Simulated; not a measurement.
**Charge state −1 of V_Br (site 2) in Li6MgBr8 (Fm-3m)**

One charge state (−1) of a vacancy in Li6MgBr8 (Fm-3m), run in a cell of 60 host atoms with 1 Br taken out.

Main program and level: unnamed code; plane-wave PAW DFT, PBEsol; relaxation and single points of a defect supercell at fixed charge in a uniform background.

### 1. The starting structure

The cell holds 59 atoms: 24 Li, 4 Mg and 31 Br. Its edges and angles: a = 10.847 Å, b = 10.847 Å, c = 10.847 Å, α = 90.0°, β = 90.0°, γ = 90.0°. It derives from Li6MgBr8 (space group Fm-3m). Nearest the centre at fractional (0.250, 0.250, 0.750): Li21 at 2.71 Å, Li2 at 2.71 Å, Li13 at 2.71 Å, Li7 at 2.71 Å, Li17 at 2.71 Å, Li9 at 2.71 Å, Br54 at 3.84 Å, Br53 at 3.84 Å. The cell carries charge −1.

Known beforehand: the electronic dielectric constant, 3.52, and the static one, 11.03, from a response run on this crystal (DFPT, PBEsol) at that run's own cell.

The cell's shortest repeat is 10.8 Å.

### 2. Relaxation, PBEsol

Random displacements of about 0.05 Å break the site symmetry at the start, so that the relaxation can reach a distorted minimum if there is one. Forces are taken at one point at (¼, ¼, ¼). The cell holds 1 electron more than the neutral one, with a uniform background that keeps it neutral on the whole.

qm1.relax/input.yaml reads:

```yaml
crystal:
  lattice:
    - [10.84714592, 0.0, 0.0]
    - [0.0, 10.84714592, 0.0]
    - [0.0, 0.0, 10.84714592]
  atoms:
    - { symbol: Li, position: [0.25, 0.0, 0.25] }
    - { symbol: Li, position: [0.25, 0.5, 0.75] }
    - { symbol: Li, position: [0.75, 0.0, 0.75] }
    - { symbol: Li, position: [0.75, 0.5, 0.25] }
    - { symbol: Li, position: [0.0, 0.25, 0.25] }
    - { symbol: Li, position: [0.0, 0.75, 0.75] }
    - { symbol: Li, position: [0.5, 0.25, 0.75] }
    - { symbol: Li, position: [0.5, 0.75, 0.25] }
    - { symbol: Li, position: [0.0, 0.25, 0.75] }
    - { symbol: Li, position: [0.0, 0.75, 0.25] }
    - { symbol: Li, position: [0.5, 0.25, 0.25] }
    - { symbol: Li, position: [0.5, 0.75, 0.75] }
    - { symbol: Li, position: [0.25, 0.0, 0.75] }
    - { symbol: Li, position: [0.25, 0.5, 0.25] }
    - { symbol: Li, position: [0.75, 0.0, 0.25] }
    - { symbol: Li, position: [0.75, 0.5, 0.75] }
    - { symbol: Li, position: [0.25, 0.25, 0.0] }
    - { symbol: Li, position: [0.25, 0.75, 0.5] }
    - { symbol: Li, position: [0.75, 0.25, 0.5] }
    - { symbol: Li, position: [0.75, 0.75, 0.0] }
    - { symbol: Li, position: [0.25, 0.25, 0.5] }
    - { symbol: Li, position: [0.25, 0.75, 0.0] }
    - { symbol: Li, position: [0.75, 0.25, 0.0] }
    - { symbol: Li, position: [0.75, 0.75, 0.5] }
    - { symbol: Mg, position: [0.0, 0.0, 0.0] }
    - { symbol: Mg, position: [0.0, 0.5, 0.5] }
    - { symbol: Mg, position: [0.5, 0.0, 0.5] }
    - { symbol: Mg, position: [0.5, 0.5, 0.0] }
    - { symbol: Br, position: [0.25, 0.25, 0.25] }
    - { symbol: Br, position: [0.25, 0.75, 0.75] }
    - { symbol: Br, position: [0.75, 0.25, 0.75] }
    - { symbol: Br, position: [0.75, 0.75, 0.25] }
    - { symbol: Br, position: [0.25, 0.25, 0.75] }
    - { symbol: Br, position: [0.25, 0.75, 0.25] }
    - { symbol: Br, position: [0.75, 0.25, 0.25] }
    - { symbol: Br, position: [0.75, 0.75, 0.75] }
    - { symbol: Br, position: [0.0, 0.24494824, 0.0] }
    - { symbol: Br, position: [0.0, 0.74494824, 0.5] }
    - { symbol: Br, position: [0.5, 0.24494824, 0.5] }
    - { symbol: Br, position: [0.5, 0.74494824, 0.0] }
    - { symbol: Br, position: [0.25505176, 0.0, 0.5] }
    - { symbol: Br, position: [0.25505176, 0.5, 0.0] }
    - { symbol: Br, position: [0.75505176, 0.0, 0.0] }
    - { symbol: Br, position: [0.75505176, 0.5, 0.5] }
    - { symbol: Br, position: [0.24494824, 0.0, 0.0] }
    - { symbol: Br, position: [0.24494824, 0.5, 0.5] }
    - { symbol: Br, position: [0.74494824, 0.0, 0.5] }
    - { symbol: Br, position: [0.74494824, 0.5, 0.0] }
    - { symbol: Br, position: [0.0, 0.0, 0.75505176] }
    - { symbol: Br, position: [0.0, 0.5, 0.25505176] }
    - { symbol: Br, position: [0.5, 0.0, 0.25505176] }
    - { symbol: Br, position: [0.5, 0.5, 0.75505176] }
    - { symbol: Br, position: [0.0, 0.0, 0.24494824] }
    - { symbol: Br, position: [0.0, 0.5, 0.74494824] }
    - { symbol: Br, position: [0.5, 0.0, 0.74494824] }
    - { symbol: Br, position: [0.5, 0.5, 0.24494824] }
    - { symbol: Br, position: [0.0, 0.25505176, 0.5] }
    - { symbol: Br, position: [0.0, 0.75505176, 0.0] }
    - { symbol: Br, position: [0.5, 0.25505176, 0.0] }
    - { symbol: Br, position: [0.5, 0.75505176, 0.5] }
  supercell: [1, 1, 1]
  defects: [{ vacancy: 32 }]
total_charge: -1
basis:
  ecutwfc: 420
  xc_grid: 2
hamiltonian:
  xc: pbesol
kpoints:
  mp_grid: { grid: [1, 1, 1], shift: [0.25, 0.25, 0.25] }
scf:
  occupations: { method: fixed }
  max_iter: 80
output:
  forces: true
  charged_corrections: { epsilon: 3.52, static_epsilon: 11.03 }
relax:
  f_tol: 0.02
  max_steps: 80
  random_displacement: { amplitude: 0.05, seed: 6651 }
checkpoint:
  write: "../qm1.relax.run"
  compress: false
  write_wavefunctions: true
  write_every: 100000
```

Launch:

```console
$ dft run input.yaml --threads 4 --pin off --max-ram 7536MiB --backend cpu --events-out ev --progress --plain --runs-dir out
```

Numbers of over 12 decimals in the logs are rounded to 6 here.

The log of the run:

```text
[... repeated set-up lines and file paths are left out, and long positions are rounded to six places ...]
Engine: dft, aarch64-unknown-linux-gnu
Pseudopotentials: kind: paw
Pseudopotential: Li, paw, valence charge 3, recommended cutoff 420 eV (normal), Li.paw
Pseudopotential: Mg, paw, valence charge 10, recommended cutoff 420 eV (normal), Mg.paw
Pseudopotential: Br, paw, valence charge 7, recommended cutoff 420 eV (normal), Br.paw
Functional definition: PBEsol
  exchange = pbesol_x
  correlation = pbesol_c
Crystal: 59 atoms, lattice volume = 1276.281 Å³
Basis set: ecut = 420 eV, 24885 PW (Γ), exchange–correlation on 150×150×150 points (8 copies of the dense FFT grid, shifted against one another)
Bands: 224, of which v1, the nominal top of the filled ones, is band 165 counted from 1 (164 counted from 0)
Symmetry: 1 space group operations
k-points: 1
Non-local potential: Li, projectors of the file, l = 0: 3, l = 1: 2, l = 2: 1
Non-local potential: Mg, projectors of the file, l = 0: 3, l = 1: 2, l = 2: 1
Non-local potential: Br, projectors of the file, l = 0: 2, l = 1: 2, l = 2: 2
PAW form: soft (Blöchl's): semilocal exchange-correlation on the pseudo side does not see the compensation charge
PAW frozen core: Mg, regenerated for the run's functional, and the local potential with it (the file was generated under x = pbe(κ = 0.804, μ = 0.219515), c = pbe(β = 0.066725))
PAW frozen core: Br, regenerated for the run's functional, and the local potential with it (the file was generated under x = pbe(κ = 0.804, μ = 0.219515), c = pbe(β = 0.066725))
PAW one-centre angular grid: Li, 110 points (default); XC on 64 Gauss nodes
PAW one-centre angular grid: Mg, 110 points (default); XC on 64 Gauss nodes
PAW one-centre angular grid: Br, 110 points (default); XC on 64 Gauss nodes
Initial density: superposition of atomic densities (neutral atoms scaled as one to the charged cell's electrons: chi_scale 0, normalization atom), corrected by the library's trained network
Initial wavefunctions: pseudopotential atomic-orbital guess
Functional: x = pbesol(κ = 0.804, μ = 0.123457), c = pbesol(β = 0.046)
SCF iter   1: F=—  HF=-97434.224887 eV  |F-HF|=—  |Δ(HF+E_count)|=         —  Δρ=7.54e-3  dr2=5.20e0  ethr=1.77e-3  ⟨swp⟩=6.0  Hψ=769  notcnv=0  defer=57
preconditioner: auto → Resta (q_TF=auto, 2.178 Å⁻¹)  ε∞=3.5  [insulator: Δε(μ)=1.945 eV  Ē_g=9.043 eV  n_scr=250 (ndim 8)  ℏωp=14.3 eV  f_vac=0.017  ε∞_Penn≈3.5]
SCF iter   2: F=—  HF=-97433.239982 eV  |F-HF|=—  |Δ(HF+E_count)|=   9.85e-1  Δρ=4.60e-3  dr2=1.80e0  ethr=1.58e-3  ⟨swp⟩=3.0  Hψ=250  notcnv=0  defer=56
SCF iter   3: F=—  HF=-97432.690821 eV  |F-HF|=—  |Δ(HF+E_count)|=   5.49e-1  Δρ=1.09e-3  dr2=4.62e-2  ethr=5.45e-4  ⟨swp⟩=3.0  Hψ=300  notcnv=0  defer=57
SCF iter   4: F=—  HF=-97432.687859 eV  |F-HF|=—  |Δ(HF+E_count)|=   2.96e-3  Δρ=4.94e-4  dr2=1.82e-2  ethr=1.40e-5  ⟨swp⟩=4.0  Hψ=347  notcnv=0  defer=57
SCF iter   5: F=—  HF=-97432.683662 eV  |F-HF|=—  |Δ(HF+E_count)|=   4.20e-3  Δρ=1.10e-4  dr2=6.09e-4  ethr=5.52e-6  ⟨swp⟩=3.0  Hψ=314  notcnv=0  defer=57
SCF iter   6: F=—  HF=-97432.682066 eV  |F-HF|=—  |Δ(HF+E_count)|=   1.60e-3  Δρ=3.99e-5  dr2=1.08e-4  ethr=1.85e-7  ⟨swp⟩=2.0  Hψ=361  notcnv=0  defer=57
SCF iter   7: F=-97432.682047 eV  HF=-97432.682048 eV  |F-HF|=1.37e-6  |Δ(HF+E_count)|=   1.77e-5  Δρ=7.69e-6  dr2=2.95e-6  ethr=3.03e-9  ⟨swp⟩=4.0  Hψ=767  notcnv=0
SCF 1 converged in 7 iterations: F = -97432.682047 eV  dr2 = 2.95e-6
  greatest PAW one-centre occupation: 1.000 electrons in one spin orbital (limit 2), on the Mg atom at site 24 (counted from 0), in its partial waves of l = 0
relax step   1: F+E_penalty+E_count = -97432.68204673 eV  Δ(F+E_penalty+E_count) = +0.000e0 eV  max|allowed force component| = 4.875e-1 eV/Å  Δτ_max = 0.0000 Å  (7 SCF iters, dr2 threshold 1.00e-5 eV, accepted)
[... the SCF cycles and remarks between the steps are left out from here to the last step ...]
relax step   2: F+E_penalty+E_count = -97433.30818970 eV  Δ(F+E_penalty+E_count) = -6.261e-1 eV  max|allowed force component| = 2.807e-1 eV/Å  Δτ_max = 0.1981 Å  (5 SCF iters, dr2 threshold 1.49e-5 eV, accepted)
relax step   3: F+E_penalty+E_count = -97433.54036395 eV  Δ(F+E_penalty+E_count) = -2.322e-1 eV  max|allowed force component| = 1.013e-1 eV/Å  Δτ_max = 0.1937 Å  (6 SCF iters, dr2 threshold 4.92e-6 eV, accepted)
relax step   4: F+E_penalty+E_count = -97433.61169698 eV  Δ(F+E_penalty+E_count) = -7.133e-2 eV  max|allowed force component| = 2.760e-2 eV/Å  Δτ_max = 0.0899 Å  (6 SCF iters, dr2 threshold 1.34e-6 eV, accepted)
relax step   5: F+E_penalty+E_count = -97433.61276002 eV  Δ(F+E_penalty+E_count) = -1.063e-3 eV  max|allowed force component| = 3.942e-2 eV/Å  Δτ_max = 0.0364 Å  (6 SCF iters, accepted)
SCF iter   1: F=—  HF=-97433.616835 eV  |F-HF|=—  |Δ(HF+E_count)|=         —  Δρ=3.87e-4  dr2=1.68e-3  ethr=6.15e-6  ⟨swp⟩=6.0  Hψ=414  notcnv=0  defer=57
SCF iter   2: F=—  HF=-97433.616706 eV  |F-HF|=—  |Δ(HF+E_count)|=   1.29e-4  Δρ=2.03e-4  dr2=4.40e-4  ethr=5.08e-7  ⟨swp⟩=2.0  Hψ=362  notcnv=0  defer=57
SCF iter   3: F=—  HF=-97433.616680 eV  |F-HF|=—  |Δ(HF+E_count)|=   2.64e-5  Δρ=2.32e-5  dr2=1.27e-5  ethr=1.33e-7  ⟨swp⟩=2.0  Hψ=317  notcnv=0  defer=53
SCF iter   4: F=—  HF=-97433.615199 eV  |F-HF|=—  |Δ(HF+E_count)|=   1.48e-3  Δρ=7.64e-6  dr2=1.03e-6  ethr=3.84e-9  ⟨swp⟩=2.0  Hψ=339  notcnv=0  defer=50
SCF iter   5: F=-97433.615199 eV  HF=-97433.615199 eV  |F-HF|=6.82e-9  |Δ(HF+E_count)|=   4.97e-7  Δρ=1.62e-6  dr2=4.38e-8  ethr=3.03e-11  ⟨swp⟩=5.0  Hψ=786  notcnv=0
SCF 6 converged in 5 iterations: F = -97433.615199 eV  dr2 = 4.38e-8
relax step   6: F+E_penalty+E_count = -97433.61519946 eV  Δ(F+E_penalty+E_count) = -2.439e-3 eV  max|allowed force component| = 5.713e-3 eV/Å  Δτ_max = 0.0298 Å  (5 SCF iters, accepted)
NSCF: frozen V_eff on 1 k-points
the band table was solved once a step of the walk had ended and its energy, with any forces and stress, was formed, with the checks that follow a solve (1236 applications of the Hamiltonian). They found nothing against the state; [...]
SCF converged after 5 iterations
Free energy (F): -97433.615199 eV
Harris-Foulkes:  -97433.615199 eV  (|F-HF|=6.82e-9)
Internal energy: -97433.615199 eV  (E = F + TS)
E sigma→0 (E₀):  -97433.615199 eV
Fermi energy:    5.631833 eV
--- Per-component energies (eV) ---
  E_band       = -4019.555467
  E_kinetic    = 4991.975515
  E_local      = -17191.750767  (includes V_loc(G=0)·N_el)
  E_nonlocal   = 1781.223034
  E_hartree    = 5444.055168
  E_xc         = -8506.587949
  E_vxc        = -3736.503706  (∫ρ·V_xc dr)
  E_paw        = -69884.687257  (= ΣΔE_a)
  E_vpaw       = -752.607199  (= ΣTr[D̂ρ^β])
  E_aug_tail   = 0.000394  (compensation charges beyond the density's cutoff)
  E_ewald      = -14070.939167
  E_core_change = 3.095829  (= ΣΔE_core)
  E_smearing   = -0.000000  (= −TS)
  E_closure    = 0.000000  (closes the sum)
  E_deformation_potential = -10.546683  (in the stress; not in F)
  Σ components = -97433.615199   (vs F -97433.615199, Δ=0.00e0)
--- Forces (eV/Å), atoms counted from 1 ---
  atom   1  Li    -0.00011281    -0.00016713     0.00006826
  atom   2  Li     0.00129619    -0.00119251    -0.00059529
  [... 4 atoms left out ...]
  atom   7  Li     0.00214037    -0.00031319    -0.00094811
  [... 1 atom left out ...]
  atom   9  Li     0.00004514    -0.00017668    -0.00069295
  [... 3 atoms left out ...]
  atom  13  Li     0.00122863     0.00047346    -0.00066301
  [... 3 atoms left out ...]
  atom  17  Li     0.00143407    -0.00005862    -0.00048332
  [... 3 atoms left out ...]
  atom  21  Li     0.00147223    -0.00029999    -0.00114787
  [... 22 atoms left out ...]
  atom  44  Br     0.00013850     0.00094180    -0.00079425
  [... 6 atoms left out ...]
  atom  51  Br     0.00004469     0.00109763     0.00054337
  [... 1 atom left out ...]
  atom  53  Br    -0.00029752     0.00068425     0.00149045
  atom  54  Br     0.00068127    -0.00168986    -0.00013328
  [... 5 atoms left out ...]
  max |Σ_I F_I| component: 1.03e-4 eV/Å
--- Charged-cell corrections in eV (Makov–Payne, q = -1.000 e, ε = 11.030) ---
  F (periodic)     = -97433.615199  (uncorrected; the corrections below are reported, never added to it)
  E_corr1          = +0.170740  (monopole, q²α_M/2εL)
  F Makov-Payne    = -97433.444459  (F + E_corr1; no measured alignment; for a localised charge, not one spread in a band: unchecked)
  no potential alignment in this run, which stands beside a crystal: run the host's input off dft write-host-input, and read the two finished runs by dft place-levels (neither reads a slab, a wire or a sheet, whose cell leaves a vacuum)
--- Band table (eV) ---
  k-point 0: bands = ["-71.6356", "-71.6350", "-71.6332", "-71.6305", [... 216 left out ...] "10.8446", "10.8549", "10.8624", "10.8626"]
--- Relaxed structure (6 steps of the walk, 6 accepted, 0 SCFs on fresh bases) ---
  F+E_penalty+E_count = -97433.61519946 eV   max|allowed force component| = 5.713e-3 eV/Å
  atoms:
    - { symbol: Li, position: [0.250351, 0.005686, 0.248925] }
    - { symbol: Li, position: [0.249981, 0.459871, 0.749094] }
    [... 4 atoms left out ...]
    - { symbol: Li, position: [0.458800, 0.249884, 0.749135] }
    [... 1 atom left out ...]
    - { symbol: Li, position: [0.040066, 0.249833, 0.749078] }
    [... 3 atoms left out ...]
    - { symbol: Li, position: [0.249954, 0.039935, 0.749069] }
    [... 3 atoms left out ...]
    - { symbol: Li, position: [0.249981, 0.249846, -0.041147] }
    [... 3 atoms left out ...]
    - { symbol: Li, position: [0.249927, 0.249841, 0.539699] }
    [... 22 atoms left out ...]
    - { symbol: Br, position: [0.245388, -0.000386, -0.000652] }
    [... 6 atoms left out ...]
    - { symbol: Br, position: [0.500543, 0.499950, 0.754236] }
    [... 1 atom left out ...]
    - { symbol: Br, position: [0.000200, 0.500264, 0.744066] }
    - { symbol: Br, position: [0.500587, -0.000117, 0.744109] }
    [... 5 atoms left out ...]
```

Wall time 53 s (4 threads of Arm Neoverse V2, shared host); peak memory 1.8 GiB.

Relaxation path:

| step | energy less that of the first step (eV) | largest force component (eV/Å) |
| --- | --- | --- |
| 1 | 0.0000 | 0.4875 |
| 2 | -0.6261 | 0.2807 |
| 3 | -0.8583 | 0.1013 |
| 4 | -0.9297 | 0.0276 |
| 5 | -0.9307 | 0.0394 |
| 6 | -0.9332 | 0.0057 |

The atoms that moved most (Å, from the sites as typed, ahead of the random displacement, the mean shift of all atoms taken out):

| atom | dx | dy | dz | length |
| --- | --- | --- | --- | --- |
| Li7 | -0.450 | 0.000 | 0.001 | 0.450 |
| Li21 | -0.004 | 0.000 | 0.441 | 0.441 |
| Li17 | -0.003 | 0.000 | -0.436 | 0.436 |
| Li13 | -0.003 | 0.435 | 0.001 | 0.435 |
| Li2 | -0.003 | -0.434 | 0.001 | 0.434 |
| Li9 | 0.432 | 0.000 | 0.001 | 0.432 |
| Li23 | 0.001 | 0.000 | -0.066 | 0.066 |
| Li5 | 0.065 | 0.001 | -0.001 | 0.065 |

The largest force component ends at 0.0057 eV/Å, within the tolerance of 0.02 eV/Å. The energy fell by 0.93 eV, counted from the randomly displaced start.

Neighbours of the ideal centre at the end:

| atom | distance (Å) |
| --- | --- |
| Li7 | 2.265 |
| Li17 | 2.265 |
| Li2 | 2.277 |
| Li9 | 2.277 |
| Li13 | 2.279 |
| Li21 | 2.281 |
| Br36 | 3.829 |
| Br41 | 3.830 |
| Br58 | 3.832 |
| Br44 | 3.833 |
| Br53 | 3.836 |
| Br51 | 3.839 |
| Br54 | 3.841 |
| Br48 | 3.843 |
| Br45 | 3.846 |
| Br38 | 3.847 |

[end of part 1 of 2]

[Logs are printed without paths, hosts, clocks, repeated set-up lines and the standing remarks that a program may print on its own settings, such as how far it seeks lower states.]

[Hosts, paths, dates, database ids (printed as entryN), source tags and the programs' standing remarks are cut or masked in the printed files.]

[A defect's name tells the site on which it was built; relaxed atoms can leave that site.]

[For some hosts the program warned that the k-mesh of the response run may be too coarse for force constants and the static dielectric constant; such warnings are not shown here.]
